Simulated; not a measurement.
# CuO (Tenorite): parallel and opposed starts, part 3 of 3

Aim: find out whether CuO (Tenorite) carries moments, and which collinear order costs least.

Plane-wave spin-polarised DFT; first run at PBEsol with U = 6 eV on Cu d; each input names its own settings.

So far, largest site moment (μB): step 2 (run 1 (ferro ++)) 0.601; step 6 (run 5 (antiferro q=(1/2,1/2,0) +−+−)) 0.540; step 7 (run 6 (antiferro +−)) 0.533; step 8 (run 7 (antiferro q=(1/2,1/2,1/2) +−+−)) 0.551; step 9 (run 8 (antiferro q=(0,1/2,0) +−+−)) 0.562.

### 10. Start 9: ferro ++

Level of this step: PBEsol with U = 6 eV on Cu d; plane-wave spin-polarised DFT, collinear, PAW, self-consistent single point; PAW set soft_1.

An open shell under U can end in several orbital states, so this order is run again from the occupation matrices of the lowest run so far.

Contents of input.yaml:

```yaml
crystal:
  lattice:
    - [2.34185, -1.7113, 0.0]
    - [2.34185, 1.7113, 0.0]
    - [-0.8500274268, 0.0, 5.0578693947]
  atoms:
    - { symbol: Cu, position: [0.0, 0.5, 0.0], spin: 1.0 }
    - { symbol: Cu, position: [0.5, 0.0, 0.5], spin: 1.0 }
    - { symbol: O, position: [0.5816, 0.4184, 0.25] }
    - { symbol: O, position: [0.4184, 0.5816, 0.75] }
magnetization:
  spin_polarized: true
kpoints:
  mp_grid: { grid: [10, 10, 6] }
hamiltonian:
  xc: pbesol
  hubbard:
    occupation_matrices:
      a0_more:
        matrix:
          - [0.9963, -0.0007, -0.0014, -0.0017, 0.0035]
          - [-0.0007, 0.9895, 0.0065, -0.0026, 0.0029]
          - [-0.0014, 0.0065, 0.9894, 0.0011, 0.0037]
          - [-0.0017, -0.0026, 0.0011, 0.9955, 0.0026]
          - [0.0035, 0.0029, 0.0037, 0.0026, 0.9875]
      a0_less:
        matrix:
          - [0.9958, 0.0031, -0.0044, 0.0013, 0.0046]
          - [0.0031, 0.6957, 0.2205, -0.0999, -0.0307]
          - [-0.0044, 0.2205, 0.834, 0.0719, 0.0281]
          - [0.0013, -0.0999, 0.0719, 0.9634, -0.0086]
          - [0.0046, -0.0307, 0.0281, -0.0086, 0.983]
      a1_more:
        matrix:
          - [0.9963, -0.0007, 0.0014, -0.0017, -0.0035]
          - [-0.0007, 0.9895, -0.0065, -0.0026, -0.0029]
          - [0.0014, -0.0065, 0.9894, -0.0011, 0.0037]
          - [-0.0017, -0.0026, -0.0011, 0.9955, -0.0026]
          - [-0.0035, -0.0029, 0.0037, -0.0026, 0.9875]
      a1_less:
        matrix:
          - [0.9958, 0.0031, 0.0044, 0.0013, -0.0046]
          - [0.0031, 0.6957, -0.2205, -0.0999, 0.0307]
          - [0.0044, -0.2205, 0.834, -0.0719, 0.0281]
          - [0.0013, -0.0999, -0.0719, 0.9634, 0.0086]
          - [-0.0046, 0.0307, 0.0281, 0.0086, 0.983]
    sites:
      - { site: 0, l: d, u_eff: 6.0, starting_ns: [{ spin: up, occupation_matrix: a0_more }, { spin: down, occupation_matrix: a0_less }] }
      - { site: 1, l: d, u_eff: 6.0, starting_ns: [{ spin: up, occupation_matrix: a1_more }, { spin: down, occupation_matrix: a1_less }] }
    projectors: ortho-atomic
  pseudopotentials: { kind: paw, paw: { folder: soft_1 }, xc_functional: pbe }
scf:
  occupations: { method: fermi_dirac, width: 0.05 }
  lower_state_search: "off"
checkpoint:
  write: ground.run
  compress: false
  write_wavefunctions: false
  write_every: 100000
```

Started as:

```sh
$ dft run input.yaml --threads 4 --pin off --max-ram 8192MiB --backend cpu --events-out ev --progress --plain --runs-dir out
```

Numbers of over 12 decimals in the logs are rounded to 6 here.

Output:

```text
[...]
Crystal: 4 atoms, lattice volume = 40.540 Å³
Basis set: ecut = 420 eV, 787 PW (Γ)
Bands: 32, of which v1, the nominal top of the filled ones, is band 25 counted from 1 (24 counted from 0)
Symmetry: 4 space group operations
[...]
k-points: 172 of 600
[...]
Starting moments: Σ|m| = 2 μB on 2 of 4 sites
[...]
Free energy (F): -14294.097895 eV
[...]
Internal energy: -14294.091559 eV  (E = F + TS)
E sigma→0 (E₀):  -14294.094727 eV
Entropy (-TS):   -0.006336 eV (-1.584 meV/atom)
Fermi energy:    11.290554 eV
[...]
--- Specified on-site occupations, and those of the state reported ---
  electrons in the specified blocks: 18.8602 specified, 18.8204 found
[...]
Occupation matrices written to <dir>
[key lines of the parts left out:]
SCF converged after 23 iterations
Magnetization: 1.9213 μB (25.9606 up, 24.0394 down)
```

The job ended after 13 s (4 threads of Arm Neoverse V1, shared host; peak memory 0.6 GiB).

The run ends ferromagnetic, with moments up to 0.601 μB.

It ends on the same state as the earlier run of this order.

### 11. Ranking

Lowest of the starts tried; no proof of the ground state. Ranking, by row:

```
                   typed order        final state  order kept  energy over the lowest (meV an atom)  energy (meV a magnetic atom)  largest moment (μB)  net moment (μB a cell)  atoms
  antiferro q=(1/2,1/2,0) +-+-  antiferromagnetic         yes                                     0                             0                 0.54                       0      8
                  antiferro +-  antiferromagnetic         yes                                 4.863                         9.726                0.533                       0      4
antiferro q=(1/2,1/2,1/2) +-+-  antiferromagnetic         yes                                 13.44                         26.88                0.551                       0      8
    antiferro q=(0,1/2,0) +-+-  antiferromagnetic         yes                                 17.73                         35.47                0.562                       0      8
                      ferro ++      ferromagnetic         yes                                 41.21                         82.42                0.601                   1.921      4
```

### 12. Check by the couplings

Couplings from a run on the lowest state (constrained moments), the nearest shells, then any above a tenth of the largest J:

```csv
pair,distance (Å),mean J (meV),range within the shell (meV)
Cu–Cu,2.90,-0.492,0.17
Cu–Cu,3.08,-0.161,0
Cu–Cu,3.17,0.823,0
Cu–Cu,3.42,0.130,0
Cu–Cu,3.75,-14.9,0
Cu–Cu,4.67,0.546,0
Cu–Cu,4.68,0.0748,0
Cu–Cu,5.08,0.0516,0
Cu–Cu,5.13,-2.28,0
Cu–Cu,5.80,-1.37,2.5
```

With E = −Σ J e·e over ordered pairs, summed pair by pair out to 7.80 Å, the orders cost (meV a magnetic atom):

| typed order | self-consistent | from the couplings |
| --- | --- | --- |
| antiferro q=(1/2,1/2,0) +-+- | 0.0 | 0.0 |
| antiferro +- | 9.7 | 6.7 |
| antiferro q=(1/2,1/2,1/2) +-+- | 26.9 | 23.2 |
| antiferro q=(0,1/2,0) +-+- | 35.5 | 35.0 |
| ferro ++ | 82.4 | 59.2 |

### 13. What came out

| Property | Result |
| --- | --- |
| lowest state found | antiferromagnetic (typed antiferro q=(1/2,1/2,0) +−+−) |
| largest site moment in that state | 0.540 μB |
| net moment a cell in that state | 0 μB |
| next state | antiferromagnetic, 9.73 meV a magnetic atom higher |

Of the runs that finished, the antiferromagnetic state from the start «antiferro q=(1/2,1/2,0) +−+−» lies lowest, with moments up to 0.540 μB, 9.7 meV a magnetic atom below the next, another antiferromagnetic state. A coupling run on the lowest state with moments reads a negative rotation (-91 meV a cell at q = (0.40, -0.50, -0.50) of its cell, a point of a coarse mesh), so another order, collinear or not, may lie lower; for orders in the ranking the self-consistent energies outweigh this reading. The couplings rank the orders as the self-consistent runs do; the largest miss is 23.3 meV, on an order at 82.4 meV.

**Limits.** The k meshes of the cells are not all equivalent, which blurs small differences. Only free energies at a smearing of 0.05 eV are compared; with states at the Fermi level the differences shift at zero width. Only 5 distinct collinear end states were compared; further patterns, canted and longer-period orders are not in the ranking. The cell is a database entry; whether it is the phase that this substance takes at low temperature was not checked, so the results belong to this structure alone. The program's own search for lower states was off in the run that this rests on.

[Logs and program files are shortened in this print: banners, set-up blocks, solver, clock and traceback lines can be left out without a mark of their own.]

[Logs are printed without paths, hosts, clocks, repeated set-up lines and the standing remarks that a program may print on its own settings, such as how far it seeks lower states.]

[Hosts, paths, dates, database ids (printed as entryN), source tags and the programs' standing remarks are cut or masked in the printed files.]

[Where a cell is said to come from a database of computed structures, the database is the Materials Project.]
